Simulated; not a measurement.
**The self-interstitial Ga_i (6-fold void) in GaN (P6_3mc) at charge +3**

One charge state (+3) of a self-interstitial in GaN (P6_3mc), run in a cell of 72 host atoms with 1 Ga put in.

Main program and level: unnamed code; plane-wave PAW DFT, r2SCAN and HSE06; relaxation and single points of a defect supercell at fixed charge in a uniform background.

## (1) The starting structure

The cell holds 73 atoms: 37 Ga and 36 N. Cell: a = 9.549 Å, b = 9.549 Å, c = 10.367 Å, α = 90.0°, β = 90.0°, γ = 120.0°. It derives from GaN (space group P6_3mc). Nearest the centre at fractional (0.667, 0.667, 0.094): Ga73 at 0.00 Å, N60 at 2.08 Å, Ga62 at 2.08 Å, N68 at 2.08 Å, Ga70 at 2.08 Å, N36 at 2.08 Å, Ga38 at 2.08 Å, Ga41 at 2.45 Å. The cell carries charge +3.

As a file:

```xyz
73
Lattice="9.5493 0.0000 0.0000 -4.7746 8.2699 0.0000 0.0000 0.0000 10.3672" Properties=species:S:1:pos:R:3 pbc="T T T"
Ga    1.5915    0.9189    2.5871
Ga    0.0000    1.8377    5.1789
N     1.5915    0.9189    4.5403
N     0.0000    1.8377    1.9485
Ga    1.5915    0.9189    7.7707
Ga    0.0000    1.8377   10.3625
N     1.5915    0.9189    9.7239
N     0.0000    1.8377    7.1321
Ga    0.0000    3.6755    2.5871
Ga   -1.5916    4.5944    5.1789
N     0.0000    3.6755    4.5403
N    -1.5916    4.5944    1.9485
Ga    0.0000    3.6755    7.7707
Ga   -1.5916    4.5944   10.3625
N     0.0000    3.6755    9.7239
N    -1.5916    4.5944    7.1321
Ga   -1.5916    6.4322    2.5871
Ga   -3.1831    7.3510    5.1789
N    -1.5916    6.4322    4.5403
N    -3.1831    7.3510    1.9485
Ga   -1.5916    6.4322    7.7707
Ga   -3.1831    7.3510   10.3625
N    -1.5916    6.4322    9.7239
N    -3.1831    7.3510    7.1321
Ga    4.7747    0.9189    2.5871
Ga    3.1831    1.8377    5.1789
N     4.7747    0.9189    4.5403
N     3.1831    1.8377    1.9485
Ga    4.7747    0.9189    7.7707
Ga    3.1831    1.8377   10.3625
N     4.7747    0.9189    9.7239
N     3.1831    1.8377    7.1321
Ga    3.1832    3.6755    2.5871
Ga    1.5915    4.5944    5.1789
N     3.1832    3.6755    4.5403
N     1.5915    4.5944    1.9485
Ga    3.1832    3.6755    7.7707
Ga    1.5915    4.5944   10.3625
N     3.1832    3.6755    9.7239
N     1.5915    4.5944    7.1321
Ga    1.5916    6.4322    2.5871
Ga    0.0000    7.3510    5.1789
N     1.5916    6.4322    4.5403
N     0.0000    7.3510    1.9485
Ga    1.5916    6.4322    7.7707
Ga    0.0000    7.3510   10.3625
N     1.5916    6.4322    9.7239
N     0.0000    7.3510    7.1321
Ga    7.9577    0.9189    2.5871
Ga    6.3662    1.8377    5.1789
N     7.9577    0.9189    4.5403
N     6.3662    1.8377    1.9485
Ga    7.9577    0.9189    7.7707
Ga    6.3662    1.8377   10.3625
N     7.9577    0.9189    9.7239
N     6.3662    1.8377    7.1321
Ga    6.3662    3.6755    2.5871
Ga    4.7746    4.5944    5.1789
N     6.3662    3.6755    4.5403
N     4.7746    4.5944    1.9485
Ga    6.3662    3.6755    7.7707
Ga    4.7746    4.5944   10.3625
N     6.3662    3.6755    9.7239
N     4.7746    4.5944    7.1321
Ga    4.7746    6.4322    2.5871
Ga    3.1831    7.3510    5.1789
N     4.7746    6.4322    4.5403
N     3.1831    7.3510    1.9485
Ga    4.7746    6.4322    7.7707
Ga    3.1831    7.3510   10.3625
N     4.7746    6.4322    9.7239
N     3.1831    7.3510    7.1321
Ga    3.1831    5.5133    0.9719
```

Known beforehand: the electronic dielectric constant, (5.84, 5.84, 6.02), and the static one, (10.10, 10.10, 11.18), computed on the host (DFPT, PBEsol).

The cell's shortest repeat is 9.5 Å.

## (2) Relaxing the atoms, r2SCAN

Random displacements of about 0.05 Å break the site symmetry at the start, so that the relaxation can reach a distorted minimum if there is one. Forces are taken at one point at (¼, ¼, ¼). The cell holds 3 electrons fewer than the neutral one, with a uniform background that keeps it neutral on the whole.

File qp3.relax/input.yaml:

```yaml
crystal:
  lattice:
    - [3.18308641, 0.0, 0.0]
    - [-1.5915432, 2.75663369, 0.0]
    - [0.0, 0.0, 5.18358056]
  atoms:
    - { symbol: Ga, position: [0.666667, 0.333333, 0.499108] }
    - { symbol: Ga, position: [0.333333, 0.666667, 0.999108] }
    - { symbol: "N", position: [0.666667, 0.333333, 0.875892] }
    - { symbol: "N", position: [0.333333, 0.666667, 0.375892] }
  supercell: [3, 3, 2]
  defects:
    - { interstitial: { symbol: Ga, position: [0.666667, 0.666667, 0.09375] } }
total_charge: 3
basis:
  ecutwfc: 500
  xc_grid: 2
hamiltonian:
  xc: r2scan
kpoints:
  mp_grid: { grid: [1, 1, 1], shift: [0.25, 0.25, 0.25] }
scf:
  occupations: { method: fixed }
  max_iter: 60
output:
  forces: true
  charged_corrections:
    epsilon: [5.84, 5.84, 6.02]
    static_epsilon: [10.1, 10.1, 11.18]
    defect_position: [0.666667, 0.666667, 0.09375]
relax:
  f_tol: 0.02
  max_steps: 60
  random_displacement: { amplitude: 0.05, seed: 8974 }
checkpoint:
  write: "../qp3.relax.run"
  compress: false
  write_wavefunctions: true
  write_every: 100000
```

Run with:

```sh
dft run input.yaml --threads 32 --pin off --max-ram 84787MiB --backend cuda --events-out ev --progress --plain --runs-dir out --max-vram 78GiB
```

Numbers of over 12 decimals in the logs are rounded to 6 here.

What it wrote:

```text
[... repeated set-up lines and file paths are left out, and long positions are rounded to six places ...]
Engine: dft, aarch64-unknown-linux-gnu
Pseudopotentials: kind: paw
Pseudopotential: Ga, paw, valence charge 13, recommended cutoff 500 eV (meta_gga), Ga.paw
Pseudopotential: N, paw, valence charge 5, recommended cutoff 500 eV (meta_gga), N.paw
Functional definition: r2SCAN
  parameter k0 = 0.174
  parameter k1 = 0.065
  parameter a1 = 4.9479
  exchange = r2scan_x(k0 = k0, k1 = k1, a1 = a1)
  correlation = r2scan_c
[...]
Crystal: 73 atoms, lattice volume = 818.710 Å³
Basis set: ecut = 500 eV, 20899 PW (Γ), exchange–correlation on 144×144×160 points (8 copies of the dense FFT grid, shifted against one another)
Bands: 402, of which v1, the nominal top of the filled ones, is band 329 counted from 1 (328 counted from 0)
Symmetry: 1 space group operations
k-points: 1
Non-local potential: Ga, projectors of the file, l = 0: 2, l = 1: 2, l = 2: 3, l = 3: 1
Non-local potential: N, projectors of the file, l = 0: 2, l = 1: 2, l = 2: 1
PAW form: soft (Blöchl's): semilocal exchange-correlation on the pseudo side does not see the compensation charge
PAW frozen core: Ga, regenerated for the run's functional (the file was generated under x = pbe(κ = 0.804, μ = 0.219515), c = pbe(β = 0.066725))
PAW frozen core: N, regenerated for the run's functional (the file was generated under x = pbe(κ = 0.804, μ = 0.219515), c = pbe(β = 0.066725))
PAW one-centre angular grid: Ga, 590 points (default); XC on 160 Gauss nodes
PAW one-centre angular grid: N, 302 points (default); XC on 160 Gauss nodes
Initial density: superposition of atomic densities (neutral atoms scaled as one to the charged cell's electrons: chi_scale 0, normalization atom), corrected by the library's trained network
Initial wavefunctions: pseudopotential atomic-orbital guess
[...]
Functional: x = r2scan, c = r2scan; τ floored in thin density (d = 2e-4 eV/Å³)
SCF iter   1: F=—  HF=-154164.404253 eV  |Δ(HF+E_count)|=         —  Δρ=3.32e-2  dr2=5.22e0  dr2_τ=3.12e0  Hψ=1385
preconditioner: auto → Resta (q_TF=auto, 2.631 Å⁻¹)  ε∞=4.4  [insulator: Δε(μ)=1.733 eV  Ē_g=18.063 eV  n_scr=236 (ndim 8)  ℏωp=33.3 eV  f_vac=0.007  ε∞_Penn≈4.4]
SCF iter   2: F=—  HF=-154163.796377 eV  |Δ(HF+E_count)|=   6.08e-1  Δρ=1.23e-2  dr2=8.27e-1  dr2_τ=2.18e-2  Hψ=739
[...]
SCF iter   8: F=-154163.471814 eV  HF=-154163.471817 eV  |Δ(HF+E_count)|=   7.66e-6  Δρ=2.51e-5  dr2=4.77e-6  dr2_τ=5.92e-7  Hψ=1343
SCF 1 converged in 8 iterations: F = -154163.471814 eV  dr2 = 4.77e-6
  greatest PAW one-centre occupation: 0.996 electrons in one spin orbital (limit 2), on the Ga atom at site 72 (counted from 0), in its partial waves of l = 2
relax step   1: F+E_penalty+E_count = -154163.47181417 eV  Δ(F+E_penalty+E_count) = +0.000e0 eV  max|allowed force component| = 8.071e0 eV/Å  Δτ_max = 0.0000 Å  (8 SCF iters, dr2 threshold 1.00e-5 eV, accepted)
[... the SCF cycles and remarks between the steps are left out from here to the last step ...]
relax step   2: F+E_penalty+E_count = -154168.98509755 eV  Δ(F+E_penalty+E_count) = -5.513e0 eV  max|allowed force component| = 2.421e0 eV/Å  Δτ_max = 0.1963 Å  (7 SCF iters, dr2 threshold 1.00e-4 eV, accepted)
relax step   3: F+E_penalty+E_count = -154169.90142024 eV  Δ(F+E_penalty+E_count) = -9.163e-1 eV  max|allowed force component| = 5.474e-1 eV/Å  Δτ_max = 0.2000 Å  (7 SCF iters, dr2 threshold 1.00e-4 eV, accepted)
relax step   4: F+E_penalty+E_count = -154170.01437988 eV  Δ(F+E_penalty+E_count) = -1.130e-1 eV  max|allowed force component| = 2.499e-1 eV/Å  Δτ_max = 0.1154 Å  (7 SCF iters, dr2 threshold 1.87e-5 eV, accepted)
relax step   5: F+E_penalty+E_count = -154170.02293268 eV  Δ(F+E_penalty+E_count) = -8.553e-3 eV  max|allowed force component| = 3.711e-2 eV/Å  Δτ_max = 0.0406 Å  (6 SCF iters, dr2 threshold 3.90e-6 eV, accepted)
relax step   6: F+E_penalty+E_count = -154170.01394265 eV  Δ(F+E_penalty+E_count) = +8.990e-3 eV  max|allowed force component| = 1.425e-1 eV/Å  Δτ_max = 0.0276 Å  (8 SCF iters, rejected (line search))
[...]
SCF iter   1: F=—  HF=-154170.002766 eV  |Δ(HF+E_count)|=         —  Δρ=2.70e-3  dr2=2.16e-2  dr2_τ=7.12e-2  Hψ=912
[...]
SCF iter   8: F=-154170.023260 eV  HF=-154170.023260 eV  |Δ(HF+E_count)|=   5.94e-8  Δρ=1.47e-6  dr2=1.49e-8  dr2_τ=1.27e-9  Hψ=1125
SCF 7 converged in 8 iterations: F = -154170.023260 eV  dr2 = 1.49e-8
relax step   7: F+E_penalty+E_count = -154170.02325974 eV  Δ(F+E_penalty+E_count) = -3.271e-4 eV  max|allowed force component| = 1.417e-2 eV/Å  Δτ_max = 0.0071 Å  (8 SCF iters, accepted)
[...]
NSCF: frozen V_eff on 1 k-points
the band table was solved once a step of the walk had ended and its energy, with any forces and stress, was formed, with the checks that follow a solve (1926 applications of the Hamiltonian). They found nothing against the state; [...]
[...]
iter 1 solved again at ethr=2.51e-12 eV; its pass at ethr=3.10e-3 eV (dr2=1.65e-8 eV) is discarded
SCF iter   1: F=—  HF=-154170.023260 eV  |Δ(HF+E_count)|=         —  Δρ=1.47e-6  dr2=1.48e-8  dr2_τ=1.27e-9  Hψ=1447
[...]
SCF iter   2: F=-154170.023260 eV  HF=-154170.023260 eV  |Δ(HF+E_count)|=   3.14e-9  Δρ=6.80e-7  dr2=2.72e-9  dr2_τ=3.35e-10  Hψ=1023
SCF 8 converged in 2 iterations: F = -154170.023260 eV  dr2 = 2.72e-9
[...]
NSCF: frozen V_eff on 1 k-points
the band table was solved once a step of the walk had ended and its energy, with any forces and stress, was formed, with the checks that follow a solve (1473 applications of the Hamiltonian). They found nothing against the state; [...]
SCF converged after 2 iterations
Free energy (F): -154170.023260 eV
Harris-Foulkes:  -154170.023260 eV  (|F-HF|=2.82e-9)
Internal energy: -154170.023260 eV  (E = F + TS)
E sigma→0 (E₀):  -154170.023260 eV
Fermi energy:    9.461555 eV
--- Per-component energies (eV) ---
  E_band       = -430.382068
  E_kinetic    = 8979.596932
  E_local      = -71711.263124  (includes V_loc(G=0)·N_el)
  E_nonlocal   = 17577.372504
  E_hartree    = 33173.926726
  E_xc         = -4421.375218
  E_vxc        = -5194.309906  (∫ρ·V_xc dr)
  E_paw        = -78948.091465  (= ΣΔE_a)
  E_vpaw       = -16712.515467  (= ΣTr[D̂ρ^β])
  E_aug_tail   = -0.000872  (compensation charges beyond the density's cutoff)
  E_vtau       = 282.884358  (kinetic-family band-sum trace: ∫τ·v_τ [+ j·A + Jᵃ·Aᵃ] dr)
  E_ewald      = -58794.960833
  E_core_change = -25.227910  (= ΣΔE_core)
  E_smearing   = -0.000000  (= −TS)
  E_closure    = -0.000000  (closes the sum)
  E_deformation_potential = 55.336132  (in the stress; not in F)
  Σ components = -154170.023260   (vs F -154170.023260, Δ=0.00e0)
--- Forces (eV/Å), atoms counted from 1 ---
  atom   1  Ga     0.00129355    -0.00168400     0.00543480
  atom   2  Ga    -0.00209895     0.00123408     0.00202148
  [... 4 atoms left out ...]
  [... 67 more lines of this table ...]
  max |Σ_I F_I| component: 1.91e-3 eV/Å
--- Charged-cell corrections in eV (Makov–Payne, q = +3.000 e, ε = [10.100, 10.100, 11.180]) ---
  F (periodic)     = -154170.023260  (uncorrected; the corrections below are reported, never added to it)
  E_corr1          = +1.889499  (monopole, q²α_M/2ε̄L, of the cell on which ε is isotropic)
  F Makov-Payne    = -154168.133761  (F + E_corr1; no measured alignment; for a localised charge, not one spread in a band: unchecked)
  no potential alignment in this run, which stands beside a crystal: run the host's input off dft write-host-input, and read the two finished runs by dft place-levels (neither reads a slab, a wire or a sheet, whose cell leaves a vacuum)
--- Band table (eV) ---
  k-point 0: bands = ["-7.3716", "-7.0815", "-7.0601", "-6.9002", "-6.7493", "-6.7221", "-6.5939", "-6.4991", "-6.4451", "-6.3947", [... rest cut ...]
--- Relaxed structure (7 steps of the walk, 6 accepted, 0 SCFs on fresh bases) ---
  F+E_penalty+E_count = -154170.02325974 eV   max|allowed force component| = 1.417e-2 eV/Å
  atoms:
    - { symbol: Ga, position: [0.222654, 0.110953, 0.251283] }
    - { symbol: Ga, position: [0.111344, 0.222219, 0.496836] }
    [... 4 atoms left out ...]
  [... 67 more lines of this table ...]
```

It took 8.7 s on 1 × NVIDIA GB200 with 32 threads of Arm Neoverse V2, shared host; peak memory 1.7 GiB.

Step by step:

| step | energy less that of the first step (eV) | largest force component (eV/Å) |
| --- | --- | --- |
| 1 | 0.0000 | 8.0711 |
| 2 | -5.5133 | 2.4208 |
| 3 | -6.4296 | 0.5474 |
| 4 | -6.5426 | 0.2499 |
| 5 | -6.5511 | 0.0371 |
| 6 | -6.5421 | 0.1425 |
| 7 | -6.5514 | 0.0142 |

Relaxation step 6 was tried and not accepted.

The atoms that moved most (Å, from the sites as typed, ahead of the random displacement, the mean shift of all atoms taken out):

| atom | dx | dy | dz | length |
| --- | --- | --- | --- | --- |
| Ga62 | 0.140 | -0.080 | -0.210 | 0.265 |
| Ga70 | -0.007 | 0.166 | -0.202 | 0.262 |
| Ga38 | -0.146 | -0.075 | -0.204 | 0.262 |
| Ga65 | 0.142 | 0.078 | 0.153 | 0.223 |
| Ga33 | 0.003 | -0.162 | 0.153 | 0.223 |
| Ga41 | -0.133 | 0.077 | 0.149 | 0.214 |
| Ga73 | 0.009 | -0.005 | 0.172 | 0.172 |
| N55 | -0.001 | 0.093 | -0.058 | 0.110 |

The largest force component ends at 0.0142 eV/Å, within the tolerance of 0.02 eV/Å. The energy fell by 6.55 eV, counted from the randomly displaced start.

Neighbours of Ga73 at the end:

| atom | distance (Å) |
| --- | --- |
| N60 | 1.934 |
| N36 | 1.938 |
| N68 | 1.938 |
| Ga62 | 2.409 |
| Ga38 | 2.420 |
| Ga70 | 2.421 |
| N71 | 2.521 |
| N39 | 2.522 |
| N47 | 2.545 |
| Ga65 | 2.554 |
| Ga33 | 2.555 |
| Ga41 | 2.558 |

## (3) Single point

Defect states can disperse in a cell of this size, so the energy is taken again at a 2×2×2 shifted mesh, on the relaxed structure. This run also reports how far each state near the gap is spread.

The sampling is now a 2×2×2 shifted mesh.

File qp3.semi/input.yaml:

```yaml
crystal:
  checkpoint: "../qp3.relax.run"
  host: checkpoint
total_charge: 3
basis:
  ecutwfc: 500
  xc_grid: 2
hamiltonian:
  xc: r2scan
kpoints:
  mp_grid: { grid: [2, 2, 2], shift: [0.5, 0.5, 0.5] }
scf:
  occupations: { method: fixed }
  max_iter: 60
output:
  forces: true
  charged_corrections:
    epsilon: [5.84, 5.84, 6.02]
    static_epsilon: [10.1, 10.1, 11.18]
    defect_position: [0.666667, 0.666667, 0.09375]
  eigenvalues: true
  eigenstates: { localisation: true }
checkpoint:
  read: "../qp3.relax.run"
  write: "../qp3.semi.run"
  compress: false
  write_wavefunctions: false
  write_every: 100000
```

What it wrote:

```text
[...]
crystal.checkpoint: the structure is that of <dir>, a `relax` run, at its step 7: its result, under r2scan at a charge of 3 e; 73 atoms read, 0 with a starting moment; crystal.structure_sha256 for this input is
[...]
device memory: the entry about to start is reckoned to put 14.8 GiB on a device that reports 172.9 GiB free (of which the cap on the GPU budget leaves the run 78.0 GiB)
GPU FFT provider: cuFFT
GPU libraries: cuBLAS 13.8.1, cuFFT 12.4.0, cuSOLVER 12.3.2
GPU matrix products: emulated (plane waves: as basis.precision tells), large ones in fixed point in workspaces of 1.00 GiB
Crystal: 73 atoms, lattice volume = 818.710 Å³
Basis set: ecut = 500 eV, 20899 PW (Γ), exchange–correlation on 144×144×160 points (8 copies of the dense FFT grid, shifted against one another)
Bands: 402, of which v1, the nominal top of the filled ones, is band 329 counted from 1 (328 counted from 0)
Symmetry: 1 space group operations
[...]
k-points: 4 of 8 (time reversal used)
[...]
Stability of the state it starts from, as read at its close in the unpolarized treatment: not read negative (Ritz values of 1 − χ₀K, real part plus size of imaginary part, from 0.99 to 1.2, by its mixing steps under no symmetry)
[...]
GPU buffer pool allocated for 414720 grid points (all kernels)
GPU transforms: local potential: pruned to the plane-wave sphere, on 72×72×75; band sums: pruned to the plane-wave sphere, on 72×72×80
[...]
SCF iter   7: F=-154168.385188 eV  HF=-154168.385189 eV  |Δ(HF+E_count)|=   1.96e-8  Δρ=3.53e-6  dr2=9.46e-8  dr2_τ=1.48e-8  Hψ=8717
SCF 1 converged in 7 iterations: F = -154168.385188 eV  dr2 = 9.46e-8
[...]
SCF converged after 7 iterations
Free energy (F): -154168.385188 eV
[...]
Internal energy: -154168.385188 eV  (E = F + TS)
E sigma→0 (E₀):  -154168.385188 eV
Fermi energy:    9.675112 eV
[...]
--- Forces (eV/Å), atoms counted from 1 ---
  atom   1  Ga    -0.01231034     0.00415282     0.00359410
  atom   2  Ga     0.01186818    -0.00803929     0.00752058
  [... 4 atoms left out ...]
  [... 67 more lines of this table ...]
  max |Σ_I F_I| component: 1.81e-3 eV/Å
[...]
F Makov-Payne    = n/a  (the rows are of the electrons' constant alone; dft place-levels tells what screens the charge)
[...]
--- Band table (eV) ---
[...]
```

It took 3.6 s on 1 × NVIDIA GB200 with 32 threads; peak memory 1.8 GiB.

Reading the cycles: dr2 is the Hartree energy of the density residual (eV), the measure of convergence; HF is the Harris–Foulkes estimate of the energy, which meets the free energy F at convergence.

Under r2SCAN at a 2×2×2 shifted mesh the largest force component on this structure is 0.07 eV/Å.

States next to the filling edge at the first k-point, on the run's own zero (eigenstates.tsv). The participation number counts the atoms that a state is spread over, of 73; bands count from 0.

| spin | band | energy (eV) | occupation | participation | largest share on | share |
| --- | --- | --- | --- | --- | --- | --- |
| both | 323 | 9.080 | 2.00 | 38.6 | N8 | 0.05 |
| both | 324 | 9.149 | 2.00 | 38.4 | N59 | 0.05 |
| both | 325 | 9.163 | 2.00 | 41.9 | N64 | 0.04 |
| both | 326 | 9.209 | 2.00 | 39.0 | N16 | 0.04 |
| both | 327 | 9.413 | 2.00 | 42.8 | N7 | 0.04 |
| both | 328 | 9.484 | 2.00 | 36.1 | N8 | 0.05 |
| both | 329 | 12.625 | 0.00 | 9.6 | Ga73 | 0.28 |
| both | 330 | 13.654 | 0.00 | 61.9 | Ga73 | 0.04 |
| both | 331 | 14.178 | 0.00 | 45.9 | N68 | 0.05 |
| both | 332 | 14.294 | 0.00 | 51.4 | Ga62 | 0.05 |
| both | 333 | 14.471 | 0.00 | 61.3 | Ga41 | 0.04 |

Under r2SCAN at the first k-point of a 2×2×2 shifted mesh, the highest filled state is spread over 36 of 73 atoms, and the lowest empty one, 3.14 eV above it, is spread over 10 of 73 atoms.

(Continued in part 2 of 2.)

[Logs are printed without paths, hosts, clocks, repeated set-up lines and the standing remarks that a program may print on its own settings, such as how far it seeks lower states.]

[Hosts, paths, dates, database ids (printed as entryN), source tags and the programs' standing remarks are cut or masked in the printed files.]

[A defect's name tells the site on which it was built; relaxed atoms can leave that site.]

[For some hosts the program warned that the k-mesh of the response run may be too coarse for force constants and the static dielectric constant; such warnings are not shown here.]
